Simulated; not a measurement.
# Charge state +1 of Cu_i (void) in SiO2 (P3_121)

One charge state (+1) of a interstitial in SiO2 (P3_121), run in a cell of 72 host atoms with 1 Cu put in.

Main program and level: unnamed code; plane-wave PAW DFT, r2SCAN; relaxation and single points of a defect supercell at fixed charge in a uniform background.

**1. The structure**

The cell holds 73 atoms: 24 Si, 48 O and 1 Cu. Cell: a = 9.842 Å, b = 9.842 Å, c = 10.833 Å, α = 90.0°, β = 90.0°, γ = 120.0°. It derives from SiO2 (space group P3_121). Nearest the centre at fractional (1.000, 0.173, 0.083): Cu73 at 0.00 Å, O54 at 2.26 Å, O6 at 2.26 Å, O59 at 2.27 Å, O7 at 2.27 Å, O13 at 2.39 Å, O44 at 2.39 Å, Si1 at 2.47 Å. The cell carries charge +1.

Screening for the image-charge correction: ε∞ = (2.49, 2.49, 2.52), ε0 = (4.64, 4.64, 4.86), computed on the host (DFPT, PBEsol, on the r2SCAN cell), and a cell off the functional's own equilibrium shifts the ionic part.

The cell's shortest repeat is 9.8 Å.

**2. Geometry, r2SCAN**

Random displacements of about 0.05 Å break the site symmetry at the start, so that the relaxation can reach a distorted minimum if there is one. Forces are taken at one point at (¼, ¼, ¼). The cell holds 1 electron fewer than the neutral one, with a uniform background that keeps it neutral on the whole.

File qp1.relax/input.yaml:

```yaml
crystal:
  lattice:
    - [9.84220413, 0.0, 0.0]
    - [-4.92110207, 8.52359881, 0.0]
    - [0.0, 0.0, 10.83306953]
  atoms:
    - { symbol: Si, position: [0.26551436, 0.26551436, 0.0] }
    - { symbol: Si, position: [0.0, 0.23448564, 0.33333333] }
    - { symbol: Si, position: [0.23448564, 0.0, 0.16666667] }
    - { symbol: O, position: [0.13451903, 0.2066065, 0.39229212] }
    - { symbol: O, position: [0.2933935, 0.42791253, 0.05895878] }
    - { symbol: O, position: [0.07208747, 0.36548097, 0.22562545] }
    - { symbol: O, position: [0.2066065, 0.13451903, 0.10770788] }
    - { symbol: O, position: [0.36548097, 0.07208747, 0.27437455] }
    - { symbol: O, position: [0.42791253, 0.2933935, 0.44104122] }
    - { symbol: Si, position: [0.26551436, 0.26551436, 0.5] }
    - { symbol: Si, position: [0.0, 0.23448564, 0.83333333] }
    - { symbol: Si, position: [0.23448564, 0.0, 0.66666667] }
    - { symbol: O, position: [0.13451903, 0.2066065, 0.89229212] }
    - { symbol: O, position: [0.2933935, 0.42791253, 0.55895878] }
    - { symbol: O, position: [0.07208747, 0.36548097, 0.72562545] }
    - { symbol: O, position: [0.2066065, 0.13451903, 0.60770788] }
    - { symbol: O, position: [0.36548097, 0.07208747, 0.77437455] }
    - { symbol: O, position: [0.42791253, 0.2933935, 0.94104122] }
    - { symbol: Si, position: [0.26551436, 0.76551436, 0.0] }
    - { symbol: Si, position: [0.0, 0.73448564, 0.33333333] }
    - { symbol: Si, position: [0.23448564, 0.5, 0.16666667] }
    - { symbol: O, position: [0.13451903, 0.7066065, 0.39229212] }
    - { symbol: O, position: [0.2933935, 0.92791253, 0.05895878] }
    - { symbol: O, position: [0.07208747, 0.86548097, 0.22562545] }
    - { symbol: O, position: [0.2066065, 0.63451903, 0.10770788] }
    - { symbol: O, position: [0.36548097, 0.57208747, 0.27437455] }
    - { symbol: O, position: [0.42791253, 0.7933935, 0.44104122] }
    - { symbol: Si, position: [0.26551436, 0.76551436, 0.5] }
    - { symbol: Si, position: [0.0, 0.73448564, 0.83333333] }
    - { symbol: Si, position: [0.23448564, 0.5, 0.66666667] }
    - { symbol: O, position: [0.13451903, 0.7066065, 0.89229212] }
    - { symbol: O, position: [0.2933935, 0.92791253, 0.55895878] }
    - { symbol: O, position: [0.07208747, 0.86548097, 0.72562545] }
    - { symbol: O, position: [0.2066065, 0.63451903, 0.60770788] }
    - { symbol: O, position: [0.36548097, 0.57208747, 0.77437455] }
    - { symbol: O, position: [0.42791253, 0.7933935, 0.94104122] }
    - { symbol: Si, position: [0.76551436, 0.26551436, 0.0] }
    - { symbol: Si, position: [0.5, 0.23448564, 0.33333333] }
    - { symbol: Si, position: [0.73448564, 0.0, 0.16666667] }
    - { symbol: O, position: [0.63451903, 0.2066065, 0.39229212] }
    - { symbol: O, position: [0.7933935, 0.42791253, 0.05895878] }
    - { symbol: O, position: [0.57208747, 0.36548097, 0.22562545] }
    - { symbol: O, position: [0.7066065, 0.13451903, 0.10770788] }
    - { symbol: O, position: [0.86548097, 0.07208747, 0.27437455] }
    - { symbol: O, position: [0.92791253, 0.2933935, 0.44104122] }
    - { symbol: Si, position: [0.76551436, 0.26551436, 0.5] }
    - { symbol: Si, position: [0.5, 0.23448564, 0.83333333] }
    - { symbol: Si, position: [0.73448564, 0.0, 0.66666667] }
    - { symbol: O, position: [0.63451903, 0.2066065, 0.89229212] }
    - { symbol: O, position: [0.7933935, 0.42791253, 0.55895878] }
    - { symbol: O, position: [0.57208747, 0.36548097, 0.72562545] }
    - { symbol: O, position: [0.7066065, 0.13451903, 0.60770788] }
    - { symbol: O, position: [0.86548097, 0.07208747, 0.77437455] }
    - { symbol: O, position: [0.92791253, 0.2933935, 0.94104122] }
    - { symbol: Si, position: [0.76551436, 0.76551436, 0.0] }
    - { symbol: Si, position: [0.5, 0.73448564, 0.33333333] }
    - { symbol: Si, position: [0.73448564, 0.5, 0.16666667] }
    - { symbol: O, position: [0.63451903, 0.7066065, 0.39229212] }
    - { symbol: O, position: [0.7933935, 0.92791253, 0.05895878] }
    - { symbol: O, position: [0.57208747, 0.86548097, 0.22562545] }
    - { symbol: O, position: [0.7066065, 0.63451903, 0.10770788] }
    - { symbol: O, position: [0.86548097, 0.57208747, 0.27437455] }
    - { symbol: O, position: [0.92791253, 0.7933935, 0.44104122] }
    - { symbol: Si, position: [0.76551436, 0.76551436, 0.5] }
    - { symbol: Si, position: [0.5, 0.73448564, 0.83333333] }
    - { symbol: Si, position: [0.73448564, 0.5, 0.66666667] }
    - { symbol: O, position: [0.63451903, 0.7066065, 0.89229212] }
    - { symbol: O, position: [0.7933935, 0.92791253, 0.55895878] }
    - { symbol: O, position: [0.57208747, 0.86548097, 0.72562545] }
    - { symbol: O, position: [0.7066065, 0.63451903, 0.60770788] }
    - { symbol: O, position: [0.86548097, 0.57208747, 0.77437455] }
    - { symbol: O, position: [0.92791253, 0.7933935, 0.94104122] }
    - { symbol: Cu, position: [1.0, 0.173454, 0.083333] }
  host:
    repeats: [2, 2, 2]
    atoms:
      - { symbol: Si, position: [0.53102872, 0.53102872, 0.0] }
      - { symbol: Si, position: [0.0, 0.46897128, 0.66666667] }
      # ... 7 more atoms of the perfect host
total_charge: 1
basis:
  ecutwfc: 500
  xc_grid: 2
hamiltonian:
  xc: r2scan
  pseudopotentials: { kind: paw, paw: { folder: soft_1 } }
kpoints:
  mp_grid: { grid: [1, 1, 1], shift: [0.25, 0.25, 0.25] }
scf:
  occupations: { method: fixed }
  max_iter: 60
output:
  forces: true
  charged_corrections:
    epsilon: [2.49, 2.49, 2.52]
    static_epsilon: [4.64, 4.64, 4.86]
    defect_position: [1.0, 0.173454, 0.083333]
relax:
  f_tol: 0.02
  max_steps: 80
  random_displacement: { amplitude: 0.05, seed: 5015 }
checkpoint:
  write: "../qp1.relax.run"
  compress: false
  write_wavefunctions: true
  write_every: 100000
```

The run is started by

```
> dft run input.yaml --threads 4 --pin off --max-ram 15073MiB --backend cpu --events-out ev --progress --plain --runs-dir out
```

Numbers of over 12 decimals in the logs are rounded to 6 here.

What it wrote:

```text
[... repeated set-up lines and file paths are left out, and long positions are rounded to six places ...]
Engine: dft, aarch64-unknown-linux-gnu
Pseudopotentials: kind: paw
Pseudopotential: Si, paw, valence charge 4, recommended cutoff 500 eV (meta_gga), soft_1/Si.paw
Pseudopotential: O, paw, valence charge 6, recommended cutoff 500 eV (meta_gga), soft_1/O.paw
Pseudopotential: Cu, paw, valence charge 19, recommended cutoff 500 eV (meta_gga), soft_1/Cu.paw
Functional definition: r2SCAN
  parameter k0 = 0.174
  parameter k1 = 0.065
  parameter a1 = 4.9479
  exchange = r2scan_x(k0 = k0, k1 = k1, a1 = a1)
  correlation = r2scan_c
Crystal: 73 atoms, lattice volume = 908.797 Å³
Basis set: ecut = 500 eV, 23025 PW (Γ), exchange–correlation on 144×144×160 points (8 copies of the dense FFT grid, shifted against one another)
Bands: 274, of which v1, the nominal top of the filled ones, is band 201 counted from 1 (200 counted from 0)
Symmetry: 1 space group operations
k-points: 1
Non-local potential: Si, projectors of the file, l = 0: 2, l = 1: 2, l = 2: 1
Non-local potential: O, projectors of the file, l = 0: 2, l = 1: 2, l = 2: 1
Non-local potential: Cu, projectors of the file, l = 0: 3, l = 1: 2, l = 2: 3, l = 3: 1
PAW form: soft (Blöchl's): semilocal exchange-correlation on the pseudo side does not see the compensation charge
PAW frozen core: Si, regenerated for the run's functional (the file was generated under x = pbe(κ = 0.804, μ = 0.219515), c = pbe(β = 0.066725))
PAW frozen core: O, regenerated for the run's functional (the file was generated under x = pbe(κ = 0.804, μ = 0.219515), c = pbe(β = 0.066725))
PAW frozen core: Cu, regenerated for the run's functional (the file was generated under x = pbe(κ = 0.804, μ = 0.219515), c = pbe(β = 0.066725))
PAW one-centre angular grid: Si, 302 points (default); XC on 160 Gauss nodes
PAW one-centre angular grid: O, 302 points (default); XC on 160 Gauss nodes
PAW one-centre angular grid: Cu, 590 points (default); XC on 160 Gauss nodes
Initial density: superposition of atomic densities (chi_scale 0.1, normalization cell, long waves kept (reshape's long-wave potential 0.78 eV rms))
Initial wavefunctions: pseudopotential atomic-orbital guess
Functional: x = r2scan, c = r2scan; τ floored in thin density (d = 2e-4 eV/Å³)
SCF iter   1: F=—  HF=-49391.955868 eV  |F-HF|=—  |Δ(HF+E_count)|=         —  Δρ=1.44e-1  dr2=1.66e2  dr2_τ=1.62e1  ethr=3.10e-3  ⟨swp⟩=6.0  Hψ=1039  notcnv=0  defer=71
preconditioner: auto → Resta (q_TF=auto, 2.382 Å⁻¹)  ε∞=2.6  [insulator: Δε(μ)=2.683 eV  Ē_g=19.189 eV  n_scr=212 (ndim 8)  ℏωp=24.4 eV  f_vac=0.007  ε∞_Penn≈2.6]
SCF iter   2: F=—  HF=-49350.495011 eV  |F-HF|=—  |Δ(HF+E_count)|=    4.15e1  Δρ=4.50e-2  dr2=1.08e1  dr2_τ=2.95e0  ethr=3.10e-3  ⟨swp⟩=4.0  Hψ=646  notcnv=0  defer=69
SCF iter   3: F=—  HF=-49352.571081 eV  |F-HF|=—  |Δ(HF+E_count)|=    2.08e0  Δρ=2.59e-2  dr2=4.05e0  dr2_τ=2.60e-1  ethr=2.68e-3  ⟨swp⟩=3.0  Hψ=415  notcnv=0  defer=69
SCF iter   4: F=—  HF=-49352.860892 eV  |F-HF|=—  |Δ(HF+E_count)|=   2.90e-1  Δρ=1.84e-2  dr2=1.54e0  dr2_τ=5.52e-2  ethr=1.01e-3  ⟨swp⟩=4.0  Hψ=498  notcnv=0  defer=71
SCF iter   5: F=—  HF=-49352.928683 eV  |F-HF|=—  |Δ(HF+E_count)|=   6.78e-2  Δρ=4.15e-3  dr2=1.02e-1  dr2_τ=1.15e-2  ethr=3.82e-4  ⟨swp⟩=3.0  Hψ=491  notcnv=0  defer=71
SCF iter   6: F=—  HF=-49352.925064 eV  |F-HF|=—  |Δ(HF+E_count)|=   3.62e-3  Δρ=1.39e-3  dr2=1.24e-2  dr2_τ=9.84e-4  ethr=2.55e-5  ⟨swp⟩=3.0  Hψ=489  notcnv=0  defer=71
SCF iter   7: F=—  HF=-49352.928696 eV  |F-HF|=—  |Δ(HF+E_count)|=   3.63e-3  Δρ=4.02e-4  dr2=1.34e-3  dr2_τ=1.22e-4  ethr=3.09e-6  ⟨swp⟩=2.0  Hψ=408  notcnv=0  defer=71
SCF iter   8: F=—  HF=-49352.929953 eV  |F-HF|=—  |Δ(HF+E_count)|=   1.26e-3  Δρ=1.89e-4  dr2=1.76e-4  dr2_τ=4.48e-6  ethr=3.34e-7  ⟨swp⟩=2.0  Hψ=406  notcnv=0  defer=71
SCF iter   9: F=—  HF=-49352.929984 eV  |F-HF|=—  |Δ(HF+E_count)|=   3.11e-5  Δρ=5.67e-5  dr2=1.95e-5  dr2_τ=1.95e-6  ethr=4.39e-8  ⟨swp⟩=2.0  Hψ=305  notcnv=0  defer=71
SCF iter  10: F=-49352.929979 eV  HF=-49352.929981 eV  |F-HF|=2.48e-6  |Δ(HF+E_count)|=   2.72e-6  Δρ=1.64e-5  dr2=2.21e-6  dr2_τ=2.09e-7  ethr=2.49e-9  ⟨swp⟩=5.0  Hψ=834  notcnv=0
SCF 1 converged in 10 iterations: F = -49352.929979 eV  dr2 = 2.21e-6
  greatest PAW one-centre occupation: 1.002 electrons in one spin orbital (limit 2), on the Cu atom at site 72 (counted from 0), in its partial waves of l = 0
relax step   1: F+E_penalty+E_count = -49352.92997866 eV  Δ(F+E_penalty+E_count) = +0.000e0 eV  max|allowed force component| = 4.642e0 eV/Å  Δτ_max = 0.0000 Å  (10 SCF iters, dr2 threshold 1.00e-5 eV, accepted)
[... the SCF cycles and remarks between the steps are left out from here to the last step ...]
relax step   2: F+E_penalty+E_count = -49355.08558311 eV  Δ(F+E_penalty+E_count) = -2.156e0 eV  max|allowed force component| = 3.019e0 eV/Å  Δτ_max = 0.0483 Å  (7 SCF iters, dr2 threshold 1.00e-4 eV, accepted)
relax step   3: F+E_penalty+E_count = -49356.55114762 eV  Δ(F+E_penalty+E_count) = -1.466e0 eV  max|allowed force component| = 9.756e-1 eV/Å  Δτ_max = 0.2000 Å  (7 SCF iters, dr2 threshold 1.00e-4 eV, accepted)
relax step   4: F+E_penalty+E_count = -49356.81355777 eV  Δ(F+E_penalty+E_count) = -2.624e-1 eV  max|allowed force component| = 2.718e-1 eV/Å  Δτ_max = 0.2000 Å  (7 SCF iters, dr2 threshold 9.94e-5 eV, accepted)
relax step   5: F+E_penalty+E_count = -49356.88859080 eV  Δ(F+E_penalty+E_count) = -7.503e-2 eV  max|allowed force component| = 2.365e-1 eV/Å  Δτ_max = 0.1949 Å  (8 SCF iters, dr2 threshold 5.74e-6 eV, accepted)
relax step   6: F+E_penalty+E_count = -49356.93947194 eV  Δ(F+E_penalty+E_count) = -5.088e-2 eV  max|allowed force component| = 3.785e-1 eV/Å  Δτ_max = 0.1695 Å  (8 SCF iters, dr2 threshold 4.34e-6 eV, accepted)
relax step   7: F+E_penalty+E_count = -49357.02682160 eV  Δ(F+E_penalty+E_count) = -8.735e-2 eV  max|allowed force component| = 2.212e-1 eV/Å  Δτ_max = 0.1950 Å  (7 SCF iters, dr2 threshold 1.00e-4 eV, accepted)
relax step   8: F+E_penalty+E_count = -49357.10601558 eV  Δ(F+E_penalty+E_count) = -7.919e-2 eV  max|allowed force component| = 1.283e-1 eV/Å  Δτ_max = 0.2000 Å  (7 SCF iters, dr2 threshold 1.67e-5 eV, accepted)
relax step   9: F+E_penalty+E_count = -49357.13871176 eV  Δ(F+E_penalty+E_count) = -3.270e-2 eV  max|allowed force component| = 2.129e-1 eV/Å  Δτ_max = 0.1738 Å  (8 SCF iters, dr2 threshold 5.54e-6 eV, accepted)
relax step  10: F+E_penalty+E_count = -49357.14981995 eV  Δ(F+E_penalty+E_count) = -1.111e-2 eV  max|allowed force component| = 3.552e-2 eV/Å  Δτ_max = 0.0273 Å  (6 SCF iters, dr2 threshold 1.53e-5 eV, accepted)
SCF iter   1: F=—  HF=-49357.142962 eV  |F-HF|=—  |Δ(HF+E_count)|=         —  Δρ=1.23e-3  dr2=1.17e-2  dr2_τ=5.75e-2  ethr=1.27e-5  ⟨swp⟩=6.0  Hψ=549  notcnv=0  defer=71
SCF iter   2: F=—  HF=-49357.149557 eV  |F-HF|=—  |Δ(HF+E_count)|=   6.60e-3  Δρ=6.54e-4  dr2=2.15e-3  dr2_τ=8.04e-5  ethr=2.92e-6  ⟨swp⟩=3.0  Hψ=492  notcnv=0  defer=71
SCF iter   3: F=—  HF=-49357.149784 eV  |F-HF|=—  |Δ(HF+E_count)|=   2.27e-4  Δρ=4.04e-4  dr2=8.34e-4  dr2_τ=3.12e-5  ethr=5.35e-7  ⟨swp⟩=3.0  Hψ=409  notcnv=0  defer=71
SCF iter   4: F=—  HF=-49357.149706 eV  |F-HF|=—  |Δ(HF+E_count)|=   7.80e-5  Δρ=2.36e-4  dr2=2.73e-4  dr2_τ=1.07e-5  ethr=2.08e-7  ⟨swp⟩=2.0  Hψ=407  notcnv=0  defer=69
SCF iter   5: F=—  HF=-49357.149655 eV  |F-HF|=—  |Δ(HF+E_count)|=   5.15e-5  Δρ=7.62e-5  dr2=2.69e-5  dr2_τ=9.39e-7  ethr=6.80e-8  ⟨swp⟩=2.0  Hψ=406  notcnv=0  defer=69
SCF iter   6: F=—  HF=-49357.150430 eV  |F-HF|=—  |Δ(HF+E_count)|=   7.75e-4  Δρ=1.80e-5  dr2=1.80e-6  dr2_τ=1.25e-7  ethr=6.68e-9  ⟨swp⟩=2.0  Hψ=406  notcnv=0  defer=69
SCF iter   7: F=-49357.150430 eV  HF=-49357.150430 eV  |F-HF|=1.25e-8  |Δ(HF+E_count)|=   1.08e-7  Δρ=3.44e-6  dr2=8.38e-8  dr2_τ=3.29e-9  ethr=2.49e-11  ⟨swp⟩=4.0  Hψ=1039  notcnv=0
SCF 11 converged in 7 iterations: F = -49357.150430 eV  dr2 = 8.38e-8
relax step  11: F+E_penalty+E_count = -49357.15043037 eV  Δ(F+E_penalty+E_count) = -6.104e-4 eV  max|allowed force component| = 1.429e-2 eV/Å  Δτ_max = 0.0171 Å  (7 SCF iters, accepted)
NSCF: frozen V_eff on 1 k-points
the band table was solved once a step of the walk had ended and its energy, with any forces and stress, was formed, with the checks that follow a solve (1497 applications of the Hamiltonian). They found nothing against the state; [...]
iter 1 solved again at ethr=2.08e-11 eV; its pass at ethr=3.10e-3 eV (dr2=8.38e-8 eV) is discarded
SCF iter   1: F=—  HF=-49357.150430 eV  |F-HF|=—  |Δ(HF+E_count)|=         —  Δρ=3.44e-6  dr2=8.38e-8  dr2_τ=3.30e-9  ethr=2.08e-11  ⟨swp⟩=1.0  Hψ=764  notcnv=0
SCF iter   2: F=-49357.150430 eV  HF=-49357.150430 eV  |F-HF|=2.78e-9  |Δ(HF+E_count)|=   2.20e-8  Δρ=2.08e-6  dr2=3.86e-8  dr2_τ=1.04e-9  ethr=2.08e-11  ⟨swp⟩=4.0  Hψ=685  notcnv=0
SCF 12 converged in 2 iterations: F = -49357.150430 eV  dr2 = 3.86e-8
NSCF: frozen V_eff on 1 k-points
the band table was solved once a step of the walk had ended and its energy, with any forces and stress, was formed, with the checks that follow a solve (959 applications of the Hamiltonian). They found nothing against the state; [...]
SCF converged after 2 iterations
Free energy (F): -49357.150430 eV
Harris-Foulkes:  -49357.150430 eV  (|F-HF|=2.78e-9)
Internal energy: -49357.150430 eV  (E = F + TS)
E sigma→0 (E₀):  -49357.150430 eV
Fermi energy:    4.808807 eV
--- Per-component energies (eV) ---
  E_band       = -2425.074575
  E_kinetic    = 9649.698587
  E_local      = -30959.826354  (includes V_loc(G=0)·N_el)
  E_nonlocal   = 3908.357519
  E_hartree    = 11982.086469
  E_xc         = -4773.620980
  E_vxc        = -6298.171377  (∫ρ·V_xc dr)
  E_paw        = -22250.145838  (= ΣΔE_a)
  E_vpaw       = -3082.583086  (= ΣTr[D̂ρ^β])
  E_aug_tail   = 0.013914  (compensation charges beyond the density's cutoff)
  E_vtau       = 393.250074  (kinetic-family band-sum trace: ∫τ·v_τ [+ j·A + Jᵃ·Aᵃ] dr)
  E_ewald      = -16910.045072
  E_core_change = -3.668675  (= ΣΔE_core)
  E_smearing   = -0.000000  (= −TS)
  E_closure    = -0.000000  (closes the sum)
  E_deformation_potential = 12.139901  (in the stress; not in F)
  Σ components = -49357.150430   (vs F -49357.150430, Δ=0.00e0)
--- Forces (eV/Å), atoms counted from 1 ---
  atom   1  Si    -0.00562293    -0.00518064     0.00157292
  atom   2  Si     0.00195251     0.00450922     0.00060348
  [... 2 atoms left out ...]
  atom   5  O     -0.00091313    -0.00207679    -0.00180593
  atom   6  O     -0.00174905    -0.00128151    -0.00161973
  atom   7  O     -0.00193270     0.00037883    -0.00335396
  [... 5 atoms left out ...]
  atom  13  O      0.00244969     0.00183827     0.00018016
  [... 25 atoms left out ...]
  atom  39  Si     0.00975440     0.00244869    -0.00340048
  [... 4 atoms left out ...]
  atom  44  O     -0.00226921     0.00001902     0.00159806
  [... 9 atoms left out ...]
  atom  54  O      0.00207925     0.00102407     0.00222418
  [... 4 atoms left out ...]
  atom  59  O      0.00085462     0.00305816     0.00380061
  [... 13 atoms left out ...]
  atom  73  Cu     0.00390990    -0.00765556     0.00015778
  max |Σ_I F_I| component: 1.10e-3 eV/Å
--- Charged-cell corrections in eV (Makov–Payne, q = +1.000 e, ε = [4.640, 4.640, 4.860]) ---
  F (periodic)     = -49357.150430  (uncorrected; the corrections below are reported, never added to it)
  E_corr1          = +0.447975  (monopole, q²α_M/2ε̄L, of the cell on which ε is isotropic)
  F Makov-Payne    = -49356.702456  (F + E_corr1; no measured alignment; for a localised charge, not one spread in a band: unchecked)
  no potential alignment in this run, which stands beside a crystal: run the host's input off dft write-host-input, and read the two finished runs by dft place-levels (neither reads a slab, a wire or a sheet, whose cell leaves a vacuum)
--- Band table (eV) ---
  k-point 0: bands = ["-109.4704", "-65.4348", "-65.3820", "-65.2676", [... 266 left out ...] "15.1636", "15.2032", "15.2577", "15.2909"]
--- Relaxed structure (11 steps of the walk, 11 accepted, 0 SCFs on fresh bases) ---
  F+E_penalty+E_count = -49357.15043037 eV   max|allowed force component| = 1.429e-2 eV/Å
  atoms:
    - { symbol: Si, position: [0.283720, 0.281123, -0.003433] }
    - { symbol: Si, position: [-0.003181, 0.232977, 0.332338] }
    [... 2 atoms left out ...]
    - { symbol: O, position: [0.305730, 0.435642, 0.063504] }
    - { symbol: O, position: [0.071196, 0.358421, 0.220501] }
    - { symbol: O, position: [0.222497, 0.139998, 0.103172] }
    [... 5 atoms left out ...]
    - { symbol: O, position: [0.145076, 0.216613, 0.894060] }
    [... 25 atoms left out ...]
    - { symbol: Si, position: [0.716693, -0.002534, 0.170543] }
    [... 4 atoms left out ...]
    - { symbol: O, position: [0.855184, 0.071584, 0.273144] }
    [... 9 atoms left out ...]
    - { symbol: O, position: [0.929176, 0.287681, 0.946385] }
    [... 4 atoms left out ...]
    - { symbol: O, position: [0.777981, 0.917614, 0.063982] }
    [... 13 atoms left out ...]
    - { symbol: Cu, position: [1.000238, 0.036168, 0.083487] }
```

Elapsed: 4.1 min, on 4 threads of Arm Neoverse V1, shared host; peak memory 2.2 GiB; 16 min of CPU time.

The steps of the relaxation:

```tsv
step	energy less that of the first step (eV)	largest force component (eV/Å)
1	0.0000	4.6424
2	-2.1556	3.0189
3	-3.6212	0.9756
4	-3.8836	0.2718
5	-3.9586	0.2365
6	-4.0095	0.3785
7	-4.0968	0.2212
8	-4.1760	0.1283
9	-4.2087	0.2129
10	-4.2198	0.0355
11	-4.2205	0.0143
```

The atoms that moved most (Å, from the sites as typed, ahead of the random displacement, the mean shift of all atoms taken out):

```tsv
atom	dx	dy	dz	length
Cu73	0.677	-1.172	-0.001	1.354
Si1	0.102	0.131	-0.040	0.171
Si39	-0.163	-0.024	0.039	0.169
O18	0.090	0.115	-0.030	0.149
O60	-0.142	-0.023	0.029	0.147
O7	0.129	0.045	-0.052	0.146
O59	-0.102	-0.090	0.052	0.145
Si55	-0.087	-0.111	-0.020	0.143
```

The largest force component ends at 0.0143 eV/Å, within the tolerance of 0.02 eV/Å. The energy fell by 4.22 eV, counted from the randomly displaced start.

Neighbours of Cu73 at the end:

```tsv
atom	distance (Å)
O59	1.908
O7	1.908
O72	2.578
O24	2.578
O13	2.620
O44	2.623
Si1	2.785
Si39	2.786
Si3	2.795
Si55	2.797
```

[end of part 1 of 2]

[Logs are printed without paths, hosts, clocks, repeated set-up lines and the standing remarks that a program may print on its own settings, such as how far it seeks lower states.]

[Hosts, paths, dates, database ids (printed as entryN), source tags and the programs' standing remarks are cut or masked in the printed files.]

[A defect's name tells the site on which it was built; relaxed atoms can leave that site.]

[For some hosts the program warned that the k-mesh of the response run may be too coarse for force constants and the static dielectric constant; such warnings are not shown here.]
